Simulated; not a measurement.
# Phonon-limited resistivity of TaC (Fm-3m), part 2 of 4

Aim: how strongly do electrons couple to phonons in TaC (Fm-3m), and what resistivity does that give?

DFT PBE, scalar-relativistic, plane waves, PAW.

So far. Step 3 (Relaxing cell and atoms): The largest force is now zero by symmetry and the largest stress component 0.048 GPa, small enough for phonons. Step 4 (Phonons by linear response: q 2×2×2, k 6×6×6): Among the solved wavevectors the lowest mode, translations apart, is 93.5 cm⁻¹, so these are real on this k mesh. The relaxed cell has a = 4.476 Å (conventional setting).

### 5. Electron–phonon run: q 2×2×2, k 6×6×6, scattering 12×12×12

A first run on coarse meshes.

Input file input.yaml:

```yaml
crystal:
  lattice:
    - [0.0, 2.2378159786, 2.2378159786]
    - [2.2378159786, 0.0, 2.2378159786]
    - [2.2378159786, 2.2378159786, 0.0]
  atoms:
    - { symbol: Ta, position: [0.0, 0.0, 0.0] }
    - { symbol: C, position: [0.5, 0.5, 0.5] }
kpoints:
  mp_grid: { grid: [6, 6, 6] }
hamiltonian:
  xc: pbe
scf:
  occupations: { method: methfessel_paxton, width: 0.2 }
output:
  eigenvalues: true
phonons:
  method: dfpt
  qmesh: [2, 2, 2]
  temperatures: { t_max: 1000, t_step: 50 }
  qpath:
    path:
      - [[0.0, 0.0, 0.0], [0.5, 0.0, 0.5], [0.625, 0.25, 0.625]]
      - [[0.375, 0.375, 0.75], [0.0, 0.0, 0.0], [0.5, 0.5, 0.5], [0.5, 0.25, 0.75], [0.5, 0.0, 0.5]]
    npoints: 10
  electrical_resistivity:
    mesh: [12, 12, 12]
    temperatures: [20.0, 50.0, 80.0, 100.0, 150.0, 200.0, 273.0, 300.0, 400.0, 500.0, 600.0, 800.0]
  superconductivity: { mesh: [12, 12, 12], eliashberg_equations: false }
  electron_occupations: "off"
```

Launch:

```console
> dft run input.yaml --threads 4 --pin off --max-ram 10240MiB --backend cpu --events-out ev --progress --plain --runs-dir out
```

Numbers of over 12 decimals in the logs are rounded to 6 here.

Output:

```text
[...]
Crystal: 2 atoms, lattice volume = 22.413 Å³
Basis set: ecut = 420 eV, 411 PW (Γ), exchange–correlation on 48×48×48 points (8 copies of the dense FFT grid, shifted against one another)
Bands: 13, of which v1, the nominal top of the filled ones, is band 9 counted from 1 (8 counted from 0)
Symmetry: 48 space group operations
k-points: 16 of 216
[...]
SCF iter   1: F=—  HF=-10184.380093 eV  |F-HF|=—  |Δ(HF+E_count)|=         —  Δρ=2.71e-3  dr2=1.51e-3  ethr=1.77e-3  ⟨swp⟩=5.0  Hψ=2425  notcnv=0  defer=2
[...]
SCF iter   9: F=-10184.379756 eV  HF=-10184.379756 eV  |F-HF|=1.82e-12  |Δ(HF+E_count)|=  3.64e-12  S|Δr|=    0.00e0  Δρ=2.04e-8  dr2=1.21e-13  ethr=1.00e-12  ⟨swp⟩=8.1  Hψ=1136  notcnv=0
SCF 1 converged in 9 iterations: F = -10184.379756 eV  dr2 = 1.21e-13
[...]
Bands: 17, of which v1, the nominal top of the filled ones, is band 9 counted from 1 (8 counted from 0)
SCF iter   1: F=—  HF=-10184.380093 eV  |F-HF|=—  |Δ(HF+E_count)|=         —  Δρ=2.71e-3  dr2=1.51e-3  ethr=1.77e-3  ⟨swp⟩=5.0  Hψ=1389  notcnv=0  defer=2
[...]
SCF iter   9: F=-10184.379756 eV  HF=-10184.379756 eV  |F-HF|=0.00e0  |Δ(HF+E_count)|=  5.46e-12  S|Δr|=    0.00e0  Δρ=2.13e-8  dr2=1.34e-13  ethr=1.00e-12  ⟨swp⟩=2.0  Hψ=476  notcnv=0
SCF 2 converged in 9 iterations: F = -10184.379756 eV  dr2 = 1.34e-13
[...]
SCF converged after 9 iterations
[...]
Free energy (F): -10184.379756 eV
[...]
Internal energy: -10184.372715 eV  (E = F + TS)
E sigma→0 (E₀):  -10184.377995 eV
Entropy (-TS):   -0.007040 eV (-3.520 meV/atom)
Fermi energy:    19.668362 eV
[...]
--- Band table (eV; the first three rows and the last of 16) ---
  k-point 0: bands = [... 5 lower, 18.4399, 18.4399, 18.4399, 19.2134, 19.2134, 19.2134, 20.3973, 20.3973, ... 4 higher]
  k-point 1: bands = [... 5 lower, 16.0427, 16.6980, 16.6980, 19.3757, 19.3757, 20.2412, 23.4643, 23.4643, ... 4 higher]
  k-point 2: bands = [... 5 lower, 13.0951, 14.9215, 14.9215, 21.1466, 21.1466, 21.4486, 27.2674, 27.2674, ... 4 higher]
  k-point 15: bands = [... 5 lower, 14.8339, 14.8622, 15.1912, 19.7718, 22.7011, 23.7880, 24.2280, 26.2062, ... 4 higher]
[...]
ASR residual: 1.416e-5 → 0.000e0 eV/Å²; symmetrization residual: 2.143e-7 eV/Å²
  ASR residual per site (eV/Å²): 5.69e-6 1.42e-5
  Γ frequencies (cm⁻¹): 0.00 0.00 0.00 528.07 528.07 528.07
--- Phonons (arbitrary-q DFPT): 3 irreducible q on the 2×2×2 mesh ---
[...]
interpolated dispersion: 62 rows × 6 modes
[...]
--- Electrical resistivity: potentials and phonons of a 2×2×2 supercell ---
  scattering by harmonic phonons alone, with no dipole-dipole term; scattering by other electrons, impurities, surfaces and spin disorder is left out, and so is spin–orbit coupling
  the resistivity is that of a variational response, whose dependence on the energy is improved iteratively
  at the Fermi level of each mesh (of a tensor a third of its trace):
           mesh   spin    states/(eV spin)  plasma energy (eV)         λ      λ_tr    ħω_log (meV)
       12×12×12                     0.3109              8.0681    0.7329    0.8797          22.987
          6×6×6                     0.2926              7.3485    0.6728    0.7993          22.491
          3×3×3                     0.2479              7.4700    0.5668    0.6286          20.336
  resistivity on the deck's mesh, µΩ·cm:
     T (K)       trace/3  mesh converged            xx            yy            zz    lowest order   relaxation time
     20.00     4.7372e-3              no     4.7372e-3     4.7372e-3     4.7372e-3       1.2782e-2         5.4899e-3
     50.00     5.0150e-1              no     5.0150e-1     5.0150e-1     5.0150e-1       7.3776e-1         4.7254e-1
     80.00      1.8753e0              no      1.8753e0      1.8753e0      1.8753e0        2.1419e0          1.6153e0
    100.00      2.9129e0              no      2.9129e0      2.9129e0      2.9129e0        3.1385e0          2.4568e0
    150.00      5.5010e0              no      5.5010e0      5.5010e0      5.5010e0        5.7048e0          4.5866e0
    200.00      8.1891e0              no      8.1891e0      8.1891e0      8.1891e0        8.4286e0          6.8339e0
    273.00      1.2307e1              no      1.2307e1      1.2307e1      1.2307e1        1.2589e1          1.0301e1
    300.00      1.3855e1              no      1.3855e1      1.3855e1      1.3855e1        1.4149e1          1.1608e1
    400.00      1.9587e1              no      1.9587e1      1.9587e1      1.9587e1        1.9922e1          1.6450e1
    500.00      2.5253e1              no      2.5253e1      2.5253e1      2.5253e1        2.5638e1          2.1239e1
    600.00      3.0847e1              no      3.0847e1      3.0847e1      3.0847e1        3.1296e1          2.5968e1
    800.00      4.1893e1              no      4.1893e1      4.1893e1      4.1893e1        4.2492e1          3.5309e1
  mean free path at 20 K (of a tensor a third of its trace): 18845 nm by what each carries, 15289 by the Fermi surface alone
  Hall coefficient in a weak field at 20 K (a third of the trace): -1.345e-10 m³/C (as a tensor it moves by 0.6 % between the two finest meshes); by each state's relaxation time: -1.493e-10 m³/C; by a constant relaxation time: -1.030e-10 m³/C
[...]
the resistivity times a path that all electrons share, by the Fermi surface of the deck's mesh alone (a third of the trace): 7.243e-16 Ω·m²
  not converged in the mesh (λ; λ_tr; the resistivity at 20 K by 11.53 %; the resistivity at 50 K by 15.05 %; the resistivity at 80 K by 12.51 %; the resistivity at 100 K by 11.82 %; the resistivity at 150 K by 11.11 %; the resistivity at 200 K by 10.70 %; the resistivity at 273 K by 10.28 %; the resistivity at 300 K by 10.18 %; the resistivity at 400 K by 9.96 %; the resistivity at 500 K by 9.91 %; the resistivity a [...]
  vibrations of 8 cells: unjudged by the run; compare a larger repeat
  the changes of the potential over all sites missed a rigid shift's by 0.00 % (the site terms' by 0.02 %)
  between the force constants' wavevectors the phonons are obtained by Fourier interpolation alone: phonons.electron_occupations is off
--- Superconductivity: potentials and phonons of a 2×2×2 supercell ---
  pairing by harmonic phonons, in the closed forms alone; spin fluctuations are left out, and so is spin–orbit coupling
           mesh         λ    ħω_log (meV)  μ* declared at (meV)
       12×12×12    0.7329          22.987               38.973
          6×6×6    0.6728          22.491               38.146
          3×3×3    0.5668          20.336               35.399
  λ by the species' shares of the modes' patterns: Ta 0.5490, C 0.1839
  transition temperature on the deck's mesh (K), isotropic and anisotropic, restricted to the Fermi surface (FSR) and over the full bandwidth (FBW), and the last with the density of states resolved in a narrower window:
        μ*   McMillan   Allen–Dynes      iso. FSR      iso. FBW    aniso. FSR    aniso. FBW  narrow window
      0.08     11.952        12.581             -             -             -             -              -
      0.10     10.341        10.830             -             -             -             -              -
      0.12      8.814         9.191             -             -             -             -              -
      0.13      8.085         8.415             -             -             -             -              -
      0.14      7.381         7.669             -             -             -             -              -
      0.16      6.055         6.272             -             -             -             -              -
      0.20      3.769         3.883             -             -             -             -              -
  not judged without the Eliashberg equations: between neighbouring meshes, the two finest first, λ moves by 8.20 % and 15.75 %
  vibrations of 8 cells: unjudged by the run; compare a larger repeat
[...]
```

It took 27 s on 4 threads of Intel Xeon Platinum 8259CL at 2.50GHz (Skylake/Cascade Lake), shared host; peak memory 0.6 GiB.

Numbers from this step:

- resistivity at 300 K: 13.86 μΩ cm
- coupling constant λ: 0.7329
- density of states at the Fermi level: 0.3109 states/eV a spin and cell
- log mean phonon energy ħω_log: 22.99 meV
- transport coupling constant λ_tr: 0.8797, 0.8797, 0.8797 (xx, yy, zz)
- Drude plasma energy: 8.068, 8.068, 8.068 eV (xx, yy, zz)
- resistivity times mean free path: 7.243, 7.243, 7.243 × 10⁻¹⁶ Ω m² (xx, yy, zz)
- second-moment phonon energy ħω₂: 38.97 meV
- coupling λ by branch: 0.193, 0.116, 0.242, 0.0619, 0.0536, 0.0671 (branches by rank of frequency)

The Eliashberg function α²F has structure finer than the step of the table below, so its rows give means over 2.5 meV, whole bins alone (the curve runs from 0.334 to 85.1 meV). Peaks (meV: height): α²F 19.69: 1.22, 71.08: 0.796; α²F tr 19.69: 1.87, 71.75: 0.871.

Table of Eliashberg function α²F by phonon energy; means over each step:

```csv
phonon energy (meV),α²F,α²F tr
2.5,7.9e-5,1.7e-5
5.0,0.00136,3.7e-4
7.5,0.00709,0.00269
10.0,0.0401,0.0313
12.5,0.320,0.395
15.0,0.379,0.447
17.5,0.429,0.476
20.0,0.585,0.860
22.5,9.6e-4,5.7e-4
25.0,0,0
27.5,0,0
30.0,0,0
32.5,0,0
35.0,0,0
37.5,0,0
40.0,0,0
42.5,0,0
45.0,0,0
47.5,0,0
50.0,0,0
52.5,0,0
55.0,0,0
57.5,0,0
60.0,0,0
62.5,0.00220,0.00149
65.0,0.0573,0.0412
67.5,0.269,0.218
70.0,0.647,0.631
72.5,0.733,0.842
75.0,0.477,0.611
77.5,0.249,0.319
80.0,0.134,0.181
82.5,0.0703,0.101
```

By its own test the run is not converged in the mesh. λ = 0.733 and 13.9 μΩ cm at 300 K. The run's own test puts 10 % between its two finest meshes on the component of the resistivity at 300 K that moves most, so it is not converged. By the run's own test λ moves by 8 % between its two finest scattering meshes.

### 6. Resistivity: q 3×3×3, k 9×9×9, scattering 12×12×12

The next rung changes the q mesh, which sets the reach of the force constants and couplings; the k mesh of the density and its response.

input.yaml, the sections that differ from step 5:

```yaml
kpoints:
  mp_grid: { grid: [9, 9, 9] }
phonons:
  method: dfpt
  qmesh: [3, 3, 3]
  temperatures: { t_max: 1000, t_step: 50 }
  qpath:
    path:
      - [[0.0, 0.0, 0.0], [0.5, 0.0, 0.5], [0.625, 0.25, 0.625]]
      - [[0.375, 0.375, 0.75], [0.0, 0.0, 0.0], [0.5, 0.5, 0.5], [0.5, 0.25, 0.75], [0.5, 0.0, 0.5]]
    npoints: 10
  electrical_resistivity:
    mesh: [12, 12, 12]
    temperatures: [20.0, 50.0, 80.0, 100.0, 150.0, 200.0, 273.0, 300.0, 400.0, 500.0, 600.0, 800.0]
  superconductivity: { mesh: [12, 12, 12] }
# crystal, hamiltonian, scf, output: as in step 5
```

Output:

```text
[the first part of the log is left out]
  E_nonlocal   = 40.767566
  E_hartree    = 190.070780
  E_xc         = -267.893996
  E_vxc        = -265.471275  (∫ρ·V_xc dr)
  E_paw        = -8495.807175  (= ΣΔE_a)
  E_vpaw       = -119.820240  (= ΣTr[D̂ρ^β])
  E_aug_tail   = 0.000165  (compensation charges beyond the density's cutoff)
  E_ewald      = -1546.788898
  E_smearing   = -0.006296  (= −TS)
  E_closure    = -0.000000  (closes the sum)
  Σ components = -10184.376140   (vs F -10184.376140, Δ=0.00e0)
--- Band table (eV; the first three rows and the last of 35) ---
  k-point 0: bands = ["-49.0752", "-15.3449", "-15.3449", "-15.3449", "5.0311", "18.4163", "18.4163", "18.4163", "19.2585", "19.2585", "19.2585", "20.3700", "20.3700", "26.1131", "29.5539", "43.3183", "43.3183"]
  k-point 1: bands = ["-49.0701", "-15.4287", "-15.3534", "-15.3534", "5.3663", "17.0376", "17.5054", "17.5054", "18.9995", "18.9995", "19.9418", "22.2115", "22.2115", "26.7571", "30.3807", "40.2350", "41.4647"]
  k-point 2: bands = ["-49.0573", "-15.6352", "-15.3748", "-15.3748", "6.2955", "15.0455", "16.0005", "16.0005", "19.8566", "19.8566", "20.5560", "24.7622", "24.7622", "27.9486", "32.0999", "37.3012", "38.0481"]
  k-point 34: bands = ["-49.0184", "-15.8112", "-15.7273", "-15.5704", "8.0086", "14.0420", "14.7740", "15.0990", "20.7723", "21.7355", "23.7484", "24.7292", "26.3141", "31.6442", "32.2658", "33.2542", "35.9939"]
--- Phonons (Γ-DFPT): 2 representative perturbations + reference (Σ response iterations 8) ---
  ASR residual: 4.309e-5 → 0.000e0 eV/Å²; symmetrization residual: 4.131e-8 eV/Å²
  ASR residual per site (eV/Å²): 4.26e-5 4.31e-5
  Γ frequencies (cm⁻¹): 0.00 0.00 0.00 546.66 546.66 546.66
--- Phonons (arbitrary-q DFPT): 4 irreducible q on the 3×3×3 mesh ---
  q = [0.0000, 0.0000, 0.0000] (star 1, of the zone-centre solve; hermiticity 6.68e-9, symmetrization 3.82e-14): 0.00 0.00 0.00 546.66 546.66 546.66
  q = [0.0000, 0.0000, 0.3333] (star 8, 2 solved perturbations on 405 of 729 k-point pairs; hermiticity 4.26e-9, symmetrization 3.15e-13): 106.38 106.38 175.67 598.68 598.68 654.79
  q = [0.0000, 0.3333, 0.3333] (star 6, 4 solved perturbations in 720 linear systems a pass and spin channel, the states on 225 of 729 k-point pairs; hermiticity 2.34e-8, symmetrization 2.38e-13): -45.74 130.35 130.35 556.77 556.77 562.53
  q = [0.0000, 0.3333, -0.3333] (star 12, 4 solved perturbations in 1260 linear systems a pass and spin channel, the states on 405 of 729 k-point pairs; hermiticity 2.05e-8, symmetrization 1.20e-14): 88.39 111.23 159.96 572.42 594.88 615.25
  sum rule: each row above includes the acoustic sum rule's correction from the zone centre's row sums; it moved no ω² by more than (0.99 cm⁻¹)²
  mesh force constants: q→R imaginary residual 1.72e-16; ASR residual 4.309e-5 → 0.000e0 eV/Å²; symmetrization residual 1.599e-14 eV/Å²
  interpolated dispersion: 62 rows × 6 modes
  density of states and harmonic sums: on the 24×24×24 q-mesh, interpolated from the force constants of a 3×3×3 supercell (no non-analytic term)
  largest difference from the sums on the solved wave vectors: F 7.32e-2 eV, S 1.01e-4 and C_V 2.75e-5 eV/K
  zero-point energy: 0.131488 eV/cell   skipped modes (ω ≤ 0): 14, of them read as no rigid motion or as one in doubt: 11 (1.389e-2 modes/cell left out, lowest -45.74 cm⁻¹)   left out of the sums: 2.35e-3 of the cell's modes: C_V's classical limit lies that fraction below 3 k_B per atom; for a crystal, a wire or a layer, F and S can be off by more, and a phonons.interpolated_qmesh denser along its periods is the remedy for the sampling
Error: electrical resistivity: the mode of lowest frequency at the wavevector [0.0000, 0.3333, 0.3333] is imaginary, -45.74 cm⁻¹ (written negative): the force constants describe an unstable lattice; relax the structure, enlarge phonons.supercell (under dfpt, kpoints.mp_grid), or, with a block electrical_resistivity or superconductivity, name a file of force constants under which the crystal is stable (phonons.electron_phonon_force_constants)
The harmonic force constants that this run solved are whole in <dir>
```

It took 32 s on 4 threads; peak memory 0.73 GiB.

The run ended with an error.

The program's message: “electrical resistivity: the mode of lowest frequency at the wavevector [0.0000, 0.3333, 0.3333] is imaginary, -45.74 cm⁻¹ (written negative): the force constants describe an unstable lattice; relax th …”

The run stops because a mode is imaginary on the scattering mesh, where no scattering rate is defined; denser k meshes, other smearings and, between solved wavevectors, finer q meshes show whether the instability is real.

(Part 2 of 4 ends here.)

[Logs are printed without paths, hosts, clocks, repeated set-up lines and the standing remarks that a program may print on its own settings, such as how far it seeks lower states.]

[Hosts, paths, dates, database ids (printed as entryN), source tags and the programs' standing remarks are cut or masked in the printed files.]
